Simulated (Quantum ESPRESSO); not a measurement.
# GaN (F-43m): functionals and potentials for phonons, part 2 of 4

How much do the vibrations of GaN (F-43m) move from one level of theory to another?

Quantum ESPRESSO 7.5; DFT LDA, scalar-relativistic, plane waves, PseudoDojo norm-conserving pseudopotentials.

So far. Step 2 (A first look): A gap of 1.8 eV opens on this mesh, so the crystal is taken as an insulator; the start stands at -6.7 GPa. Step 4 (Ground state): The cell stands at 0.008 GPa, close enough for phonons.

### Step 5. Zone-centre response

At q = 0 one unit cell holds all displacements; symmetry groups them into irreducible representations that are solved one by one. The response to a field gives ε∞ and the Born charges, which polar modes need.

Input file ph.in:

```
phonons
&inputph
   prefix = 'x'
   outdir = './tmp'
   fildyn = 'g.dyn'
   tr2_ph = 1.0d-18
   epsil = .true.
/
0.000000000000 0.000000000000 0.000000000000
```

Started as:

```sh
> OMP_NUM_THREADS=1 mpirun -n 4 ph.x -nk 4 -in ph.in > ph.out
```

Output:

```text
[banners, grids, parts of the stress and lines that vanish by symmetry left out]
[banner, memory and clock lines left out]
Program PHONON v.7.5

     ./tmp/x.save/

     IMPORTANT: XC functional enforced from input :
     Exchange-correlation= PW
                           (   1   4   0   0   0   0   0)
     Any further DFT definition will be discarded
     Please, verify this is what you really want

     G-vector sticks info

     Reading collected, re-writing distributed wavefunctions in ./tmp/

     Number and degeneracy of irreps per q-point
       N         xq(1)         xq(2)         xq(3)   N irreps
       1   0.000000000   0.000000000   0.000000000       2
        3   3

     Calculation of q =    0.0000000   0.0000000   0.0000000

     phonons

     bravais-lattice index     =            0
     lattice parameter (alat)  =       5.9502  a.u.
     unit-cell volume          =     148.9632 (a.u.)^3
     number of atoms/cell      =            2
     number of atomic types    =            2
     kinetic-energy cut-off    =      84.0000  Ry
     charge density cut-off    =     336.0000  Ry
     convergence threshold     =      1.0E-18
     beta                      =       0.7000
     number of iterations used =            4
     Exchange-correlation= PW
                           (   1   4   0   0   0   0   0)

     celldm(1)=    5.95020  celldm(2)=    0.00000  celldm(3)=    0.00000
     celldm(4)=    0.00000  celldm(5)=    0.00000  celldm(6)=    0.00000

     crystal axes: (cart. coord. in units of alat)
               a(1) = ( -0.7071  0.0000  0.7071 )
               a(2) = (  0.0000  0.7071  0.7071 )
               a(3) = ( -0.7071  0.7071  0.0000 )

     reciprocal axes: (cart. coord. in units 2 pi/alat)
               b(1) = ( -0.7071 -0.7071  0.7071 )
               b(2) = (  0.7071  0.7071  0.7071 )
               b(3) = ( -0.7071  0.7071 -0.7071 )

     Atoms inside the unit cell:

     Cartesian axes

     site n.  atom      mass           positions (alat units)
        1  Ga     69.7230   tau(    1) = (    0.00000    0.00000    0.00000  )
        2  N      14.0070   tau(    2) = (   -1.06066    1.06066    1.06066  )

     Computing dynamical matrix for
                    q = (   0.0000000   0.0000000   0.0000000 )

     25 Sym.Ops. (with q -> -q+G )

     G cutoff =  301.3298  (  15473 G-vectors)     FFT grid: ( 36, 36, 36)
     number of k points=    72
                       cart. coord. in units 2pi/alat
        k(    1) = (   0.0000000   0.0000000   0.0000000), wk =   0.0011574
        k(    2) = (  -0.0589256   0.0589256  -0.0589256), wk =   0.0092593
        k(    3) = (  -0.1178511   0.1178511  -0.1178511), wk =   0.0092593
        [... further k-points left out ...]

     PseudoPot. # 1 for Ga read from file:
     ./pseudo/Ga.upf
     Pseudo is Norm-conserving + core correction, Zval = 13.0
     Using radial grid of 1858 points,  6 beta functions with:
                l(1) =   0
                l(2) =   0
                l(3) =   1
                l(4) =   1
                l(5) =   2
                l(6) =   2

     PseudoPot. # 2 for N  read from file:
     ./pseudo/N.upf
     Pseudo is Norm-conserving + core correction, Zval =  5.0
     Using radial grid of 1058 points,  4 beta functions with:
                l(1) =   0
                l(2) =   0
                l(3) =   1
                l(4) =   1

     Mode symmetry, T_d (-43m)  point group:

     Electric field:
     Dielectric constant
     Born effective charges as d Force / d E

     Atomic displacements:
     There are    2 irreducible representations

     Representation     1      3 modes -  To be done

     Representation     2      3 modes -  To be done

     Alpha used in Ewald sum =   2.8000

     Electric Fields Calculation

      iter #   1   av.it.:   8.7
      thresh= 1.000E-02 alpha_mix =  0.700 |ddv_scf|^2 =  5.252E-08

      iter #   2   av.it.:  16.5
      thresh= 2.292E-05 alpha_mix =  0.700 |ddv_scf|^2 =  3.390E-09

      iter #   3   av.it.:  16.4
      thresh= 5.822E-06 alpha_mix =  0.700 |ddv_scf|^2 =  2.075E-10

      iter #   4   av.it.:  16.3
      thresh= 1.441E-06 alpha_mix =  0.700 |ddv_scf|^2 =  2.068E-12

      iter #   5   av.it.:  15.6
      thresh= 1.438E-07 alpha_mix =  0.700 |ddv_scf|^2 =  8.630E-14

      iter #   6   av.it.:  15.3
      thresh= 2.938E-08 alpha_mix =  0.700 |ddv_scf|^2 =  6.666E-16

      iter #   7   av.it.:  15.9
      thresh= 2.582E-09 alpha_mix =  0.700 |ddv_scf|^2 =  1.981E-17

      iter #   8   av.it.:  16.3
      thresh= 4.451E-10 alpha_mix =  0.700 |ddv_scf|^2 =  7.145E-20

     End of electric fields calculation

          Dielectric constant in cartesian axis

          (       5.764477819      -0.000000000      -0.000000000 )
          (      -0.000000000       5.764477819       0.000000000 )
          (      -0.000000000       0.000000000       5.764477819 )

          Effective charges (d Force / dE) in cartesian axis without acoustic sum rule applied (asr)

           atom    1  Ga    Mean Z*:        2.64536
      Ex  (        2.64536        0.00000        0.00000 )
      Ey  (        0.00000        2.64536       -0.00000 )
      Ez  (        0.00000       -0.00000        2.64536 )
           atom    2  N     Mean Z*:       -2.64582
      Ex  (       -2.64582        0.00000        0.00000 )
      Ey  (        0.00000       -2.64582        0.00000 )
      Ez  (        0.00000        0.00000       -2.64582 )

          Effective charges Sum: Mean:       -0.00046
             -0.00046        0.00000        0.00000
              0.00000       -0.00046        0.00000
              0.00000        0.00000       -0.00046

          Effective charges (d Force / dE) in cartesian axis with asr applied:
           atom    1  Ga    Mean Z*:        2.64559
      E*x (        2.64559        0.00000        0.00000 )
      E*y (        0.00000        2.64559       -0.00000 )
      E*z (       -0.00000       -0.00000        2.64559 )
           atom    2  N     Mean Z*:       -2.64559
      E*x (       -2.64559       -0.00000       -0.00000 )
      E*y (       -0.00000       -2.64559        0.00000 )
      E*z (        0.00000        0.00000       -2.64559 )

     Representation #   1 modes #   1   2   3

     Self-consistent Calculation

      iter #   1   av.it.:   8.9
      thresh= 1.000E-02 alpha_mix =  0.700 |ddv_scf|^2 =  5.380E-07

      iter #   2   av.it.:  15.8
      thresh= 7.335E-05 alpha_mix =  0.700 |ddv_scf|^2 =  1.058E-08

      iter #   3   av.it.:  16.4
      thresh= 1.029E-05 alpha_mix =  0.700 |ddv_scf|^2 =  3.062E-10

      iter #   4   av.it.:  16.3
      thresh= 1.750E-06 alpha_mix =  0.700 |ddv_scf|^2 =  1.593E-11

      iter #   5   av.it.:  16.0
      thresh= 3.991E-07 alpha_mix =  0.700 |ddv_scf|^2 =  1.416E-13

      iter #   6   av.it.:  15.8
      thresh= 3.763E-08 alpha_mix =  0.700 |ddv_scf|^2 =  5.904E-16

[...]
End of self-consistent calculation

     Convergence has been achieved

     Representation #   2 modes #   4   5   6

     Self-consistent Calculation

[...]
iter #   2   av.it.:  16.9
      thresh= 2.622E-04 alpha_mix =  0.700 |ddv_scf|^2 =  9.585E-07

      iter #   3   av.it.:  16.4
      thresh= 9.790E-05 alpha_mix =  0.700 |ddv_scf|^2 =  3.068E-09

      iter #   4   av.it.:  16.5
      thresh= 5.539E-06 alpha_mix =  0.700 |ddv_scf|^2 =  1.983E-11

      iter #   5   av.it.:  16.0
      thresh= 4.453E-07 alpha_mix =  0.700 |ddv_scf|^2 =  6.097E-14

      iter #   6   av.it.:  16.0
      thresh= 2.469E-08 alpha_mix =  0.700 |ddv_scf|^2 =  1.007E-15

      iter #   7   av.it.:  15.9
      thresh= 3.174E-09 alpha_mix =  0.700 |ddv_scf|^2 =  9.325E-18

      iter #   8   av.it.:  15.9
      thresh= 3.054E-10 alpha_mix =  0.700 |ddv_scf|^2 =  2.757E-19

     End of self-consistent calculation

     Convergence has been achieved

     Number of q in the star =    1
     List of q in the star:
          1   0.000000000   0.000000000   0.000000000

          Dielectric constant in cartesian axis

          (       5.764477819      -0.000000000      -0.000000000 )
          (      -0.000000000       5.764477819       0.000000000 )
          (      -0.000000000       0.000000000       5.764477819 )

          Effective charges (d Force / dE) in cartesian axis without acoustic sum rule applied (asr)

           atom    1  Ga    Mean Z*:        2.64536
      Ex  (        2.64536        0.00000        0.00000 )
      Ey  (        0.00000        2.64536       -0.00000 )
      Ez  (        0.00000       -0.00000        2.64536 )
           atom    2  N     Mean Z*:       -2.64582
      Ex  (       -2.64582        0.00000        0.00000 )
      Ey  (        0.00000       -2.64582        0.00000 )
      Ez  (        0.00000        0.00000       -2.64582 )

          Effective charges Sum: Mean:       -0.00046
             -0.00046        0.00000        0.00000
              0.00000       -0.00046        0.00000
              0.00000        0.00000       -0.00046

          Effective charges (d Force / dE) in cartesian axis with asr applied:
           atom    1  Ga    Mean Z*:        2.64559
      E*x (        2.64559        0.00000        0.00000 )
      E*y (        0.00000        2.64559       -0.00000 )
      E*z (       -0.00000       -0.00000        2.64559 )
           atom    2  N     Mean Z*:       -2.64559
      E*x (       -2.64559       -0.00000       -0.00000 )
      E*y (       -0.00000       -2.64559        0.00000 )
      E*z (        0.00000        0.00000       -2.64559 )

     Diagonalizing the dynamical matrix

     q = (    0.000000000   0.000000000   0.000000000 )

 **************************************************************************
     freq (    1) =      -0.109026 [THz] =      -3.636722 [cm-1]
     freq (    2) =      -0.109026 [THz] =      -3.636722 [cm-1]
     freq (    3) =      -0.109026 [THz] =      -3.636722 [cm-1]
     freq (    4) =      16.604510 [THz] =     553.866834 [cm-1]
     freq (    5) =      16.604510 [THz] =     553.866834 [cm-1]
     freq (    6) =      16.604510 [THz] =     553.866834 [cm-1]
 **************************************************************************

     Mode symmetry, T_d (-43m)  point group:

     freq (   1-   3) =         -3.6  [cm-1]   --> T_2  G_15 P_4   I+R
     freq (   4-   6) =        553.9  [cm-1]   --> T_2  G_15 P_4   I+R
```

Run time: 3.5 min. Hardware: 4 MPI ranks of Arm Neoverse V1, shared host.

Numbers from this step:

```yaml
miss_of_the_charge_sum_rule: 4.60e-4 e
largest_acoustic_frequency_at_the_zone_centre_before_the_sum_rule: -3.64 cm⁻¹
highest_optical_zone_centre_mode_no_lo_to_term: 553.9 cm⁻¹
lowest_optical_zone_centre_mode: 553.9 cm⁻¹
mean_high_frequency_dielectric_constant: 5.764
largest_born_charge_in_size_third_of_the_trace: 2.646 e
```

Born charge (rows field, columns displacement), before the sum rule (e), principal values of the symmetric part by kind of site:

```csv
atom,atoms with these values,low,middle,high,mean
Ga1,1,2.65,2.65,2.65,2.65
N2,1,-2.65,-2.65,-2.65,-2.65
```

In full for Ga1:

```
2.65 0.00 0.00
0.00 2.65 0.00
0.00 0.00 2.65
```

High-frequency dielectric tensor:

```
5.76 0.00 0.00
0.00 5.76 0.00
0.00 0.00 5.76
```

The acoustic modes at Γ come out as far as 3.6 cm⁻¹ from zero, where they should vanish, a small numerical error; the Born charges miss their sum rule by 4.6e-4 e, which is good.

### Step 6. Modes with the sum rule

A rigid shift of the crystal must cost nothing, but grids and finite bases break this; the acoustic sum rule is imposed before the matrix is diagonalised again. With Born charges the intensities follow, and the static dielectric tensor.

Input file dynmat.in:

```
&input
   fildyn = 'g.dyn'
   asr = 'simple'
   fileig = 'dynmat.eig'
   lperm = .true.
/
```

Started as:

```sh
> dynmat.x -in dynmat.in > dynmat.out
```

Output:

```text
[banner, memory and clock lines left out]
Program DYNMAT v.7.5

     Reading Dynamical Matrix from file g.dyn
     ...Force constants read
     ...epsilon and Z* read
     A direction for q was not specified:TO-LO splitting will be absent

     Polarizability (A^3 units)
     multiply by 0.386375 for Clausius-Mossotti correction
         8.369273   -0.000000   -0.000000
        -0.000000    8.369273    0.000000
        -0.000000    0.000000    8.369273

     IR activities are in (D/A)^2/amu units

# mode   [cm-1]    [THz]      IR
    1     -0.00   -0.0000    0.0000
    2     -0.00   -0.0000    0.0000
    3     -0.00   -0.0000    0.0000
    4    553.86   16.6044   13.8444
    5    553.86   16.6044   13.8444
    6    553.86   16.6044   13.8444

Electronic dielectric permittivity tensor (relative, adimensional)
         5.764478   -0.000000   -0.000000
        -0.000000    5.764478    0.000000
        -0.000000    0.000000    5.764478

 ... with zone-center polar mode contributions
        10.125032   -0.000000   -0.000000
        -0.000000   10.125032    0.000000
        -0.000000    0.000000   10.125032
```

Elapsed: 0.47 s, on 1 thread.

This step gave:

| Item | Value |
| --- | --- |
| mean static dielectric constant | 10.12 |

Unit eigenvectors of the mass-weighted matrix after the sum rule; no LO-TO term. Modes at Γ, with each element's share of the kinetic energy:

```csv
mode,frequency (cm⁻¹),symmetry,Ga %,N %
1,0.0,acoustic,83,17
2,0.0,acoustic,83,17
3,0.0,acoustic,83,17
4,553.9,T2,17,83
5,553.9,T2,17,83
6,553.9,T2,17,83
```

Displacements in mode 5 (553.9 cm⁻¹), the largest set to 1:
```
Ga1  0.00  0.00 -0.20
N2   0.00  0.00  1.00
```

Degenerate modes summed, no LO-TO term. Lines of the infrared spectrum (strongest = 100):

```csv
position (cm⁻¹),lines merged,label,"IR intensity, relative"
554,3,T2,100
```

Static dielectric tensor (ions relaxed, fixed cell):

```
10.12  0.00  0.00
 0.00 10.12  0.00
 0.00  0.00 10.12
```

The rule moves no optical mode by more than 0.1 cm⁻¹.

### Step 7. Modes along a direction of q (1 0 0)

A longitudinal polar mode sets up a macroscopic field that stiffens it; the term hangs on the direction from which q goes to zero.

Input file dynmat.in:

```
&input
   fildyn = 'g.dyn'
   asr = 'simple'
   fileig = 'dynmat.eig'
   q(1) = 1.0
   q(2) = 0.0
   q(3) = 0.0
/
```

Started as:

```sh
> dynmat.x -in dynmat.in > dynmat.out
```

Output:

```text
[banner, memory and clock lines left out]
Program DYNMAT v.7.5

     Reading Dynamical Matrix from file g.dyn
     ...Force constants read
     ...epsilon and Z* read

     Polarizability (A^3 units)
     multiply by 0.386375 for Clausius-Mossotti correction
         8.369273   -0.000000   -0.000000
        -0.000000    8.369273    0.000000
        -0.000000    0.000000    8.369273

     IR activities are in (D/A)^2/amu units

# mode   [cm-1]    [THz]      IR
    1     -0.00   -0.0000    0.0000
    2     -0.00   -0.0000    0.0000
    3      0.00    0.0000    0.0000
    4    553.86   16.6044   13.8444
    5    553.86   16.6044   13.8444
    6    734.04   22.0060   13.8444
```

Wall time 0.46 s (1 thread).

Numbers from this step:

```
highest mode moved by the LO-TO term : 734.0 cm⁻¹
```

Zone-centre frequencies as printed; negative means imaginary. Modes:

```csv
mode,frequency (cm⁻¹)
1,0
2,0
3,0
4,553.9
5,553.9
6,734
```

The field moves one mode, from 554 to 734 cm⁻¹; the others stay.

### Step 8. Relaxation, PBE, PseudoDojo NC

Each level has its own equilibrium cell, and frequencies belong to that cell.

The potential files change with the level, under the same file names as before.

This step: DFT PBE, scalar-relativistic, plane waves, PseudoDojo norm-conserving pseudopotentials (Quantum ESPRESSO 7.5).

Input file relax.in:

```
&control
   calculation = 'vc-relax'
   prefix = 'x'
   outdir = './tmp'
   pseudo_dir = './pseudo'
   tprnfor = .true.
   tstress = .true.
   forc_conv_thr = 2.0d-05
   etot_conv_thr = 1.0d-07
   nstep = 40
/
&system
   ibrav = 0
   nat = 2
   ntyp = 2
   ecutwfc = 101
   occupations = 'fixed'
   nbnd = 11
/
&electrons
   conv_thr = 1.0d-11
   mixing_beta = 0.7
   electron_maxstep = 100
/
&ions
/
&cell
   press_conv_thr = 0.2
/
ATOMIC_SPECIES
 Ga     69.7230  Ga.upf
 N      14.0070  N.upf
CELL_PARAMETERS angstrom
    -2.226472963    0.000000000    2.226472963
     0.000000000    2.226472963    2.226472963
    -2.226472963    2.226472963    0.000000000
ATOMIC_POSITIONS crystal
 Ga     0.000000000   0.000000000   0.000000000
 N      0.750000000   0.750000000   0.750000000
K_POINTS automatic
 10 10 10 0 0 0
```

Started as:

```sh
> OMP_NUM_THREADS=1 mpirun -n 4 pw.x -nk 4 -in relax.in > relax.out
```

Output:

```text
[banners, grids, parts of the stress and lines that vanish by symmetry left out]
[banner, memory and clock lines left out]
Program PWSCF v.7.5

[...]
kinetic-energy cutoff     =     101.0000  Ry
     charge density cutoff     =     404.0000  Ry
     scf convergence threshold =      1.0E-11
[...]
energy convergence thresh.=      1.0E-07
     force convergence thresh. =      2.0E-05
     press convergence thresh. =      2.0E-01
     Exchange-correlation= PBE
                           (   1   4   3   4   0   0   0)
[...]
24 Sym. Ops. (no inversion) found
[...]
number of k points=    47
[...]
End of self-consistent calculation
[...]
highest occupied, lowest unoccupied level (ev):    11.1841   13.1797
!    total energy              =    -173.75653695 Ry
[...]
convergence has been achieved in  14 iterations
[...]
kinetic-energy cutoff     =     101.0000  Ry
     charge density cutoff     =     404.0000  Ry
     scf convergence threshold =      1.0E-13
[...]
press convergence thresh. =      2.0E-01
     Exchange-correlation= PBE
                           (   1   4   3   4   0   0   0)
[...]
24 Sym. Ops. (no inversion) found
[...]
number of k points=    47
[...]
End of self-consistent calculation
[...]
highest occupied, lowest unoccupied level (ev):    10.1413   11.7156
!    total energy              =    -173.76061975 Ry
[...]
convergence has been achieved in  17 iterations
[...]
atom    1 type  1   force =     0.00000000    0.00000000    0.00000000
     atom    2 type  2   force =     0.00000000    0.00000000    0.00000000
     Total force =     0.000000     Total SCF correction =     0.000000
[...]
total   stress  (Ry/bohr**3)                   (kbar)     P=       -0.10
[...]
XML data file, charge density, pseudopotentials, collected wavefunctions
```

Run time: 29 s. Hardware: 4 MPI ranks.

Relaxation path:

```csv
step,energy less that of the first step (eV),largest force (eV/Å),pressure (GPa),volume (Å³)
1,0.0000,0.0000,12.79,22.07
2,-0.0554,0.0000,-0.01,23.55
3,-0.0554,0.0000,0.00,23.54
4,-0.0555,0.0000,-0.01,23.54
```

```csv
"conventional cell, symmetrised",before,after,change
a (Å),4.453,4.550,+2.2 %
b (Å),4.453,4.550,+2.2 %
c (Å),4.453,4.550,+2.2 %
volume (Å³/atom),11.04,11.77,+6.7 %
```

Final coordinates:

```xyz
2
Lattice="-2.2748 0.0000 2.2748 0.0000 2.2748 2.2748 -2.2748 2.2748 0.0000" Properties=species:S:1:pos:R:3 pbc="T T T"
Ga    0.0000    0.0000    0.0000
N    -3.4123    3.4123    3.4123
```

Read from the output:

```
volume per atom   : 11.77 Å³
pressure          : -0.01 GPa
gap on the k-mesh : 1.574 eV
```

The volume changes by +6.7 % from the cell with which this run began.

### Step 9. Self-consistent run for the response, PBE, PseudoDojo NC

Input file scf.in:

```
&control
   calculation = 'scf'
   prefix = 'x'
   outdir = './tmp'
   pseudo_dir = './pseudo'
   tprnfor = .true.
   tstress = .true.
/
&system
   ibrav = 0
   nat = 2
   ntyp = 2
   ecutwfc = 84.0
   occupations = 'fixed'
   nbnd = 11
/
&electrons
   conv_thr = 1.0d-12
   mixing_beta = 0.7
   electron_maxstep = 100
/
ATOMIC_SPECIES
 Ga     69.7230  Ga.upf
 N      14.0070  N.upf
CELL_PARAMETERS angstrom
    -2.274835301    0.000000000    2.274835301
     0.000000000    2.274835301    2.274835301
    -2.274835301    2.274835301    0.000000000
ATOMIC_POSITIONS crystal
 Ga     0.000000000   0.000000000   0.000000000
 N      0.750000000   0.750000000   0.750000000
K_POINTS automatic
 12 12 12 0 0 0
```

Started as:

```sh
> OMP_NUM_THREADS=1 mpirun -n 4 pw.x -nk 4 -in scf.in > scf.out
```

Output:

```text
[banners, grids, parts of the stress and lines that vanish by symmetry left out]
[banner, memory and clock lines left out]
Program PWSCF v.7.5

[...]
kinetic-energy cutoff     =      84.0000  Ry
     charge density cutoff     =     336.0000  Ry
     scf convergence threshold =      1.0E-12
[...]
Exchange-correlation= PBE
                           (   1   4   3   4   0   0   0)
[...]
24 Sym. Ops. (no inversion) found
[...]
number of k points=    72
[...]
End of self-consistent calculation
[...]
highest occupied, lowest unoccupied level (ev):    10.1413   11.7155
!    total energy              =    -173.76058902 Ry
[...]
convergence has been achieved in  18 iterations
[...]
atom    1 type  1   force =    -0.00000000   -0.00000000    0.00000000
     atom    2 type  2   force =     0.00000000   -0.00000000    0.00000000
     Total force =     0.000000     Total SCF correction =     0.000000
[...]
total   stress  (Ry/bohr**3)                   (kbar)     P=        0.06
[...]
XML data file, charge density, pseudopotentials, collected wavefunctions
```

The job ended after 13 s (4 MPI ranks).

Read from the output:

```yaml
pressure: 0.006000 GPa
```

[end of part 2 of 4]

[Host names and launcher messages were left out of these logs when they were recorded.]

[Logs are printed without paths, hosts, clocks, repeated set-up lines and the standing remarks that a program may print on its own settings, such as how far it seeks lower states.]

[Hosts, paths, dates, database ids (printed as entryN), source tags and the programs' standing remarks are cut or masked in the printed files.]
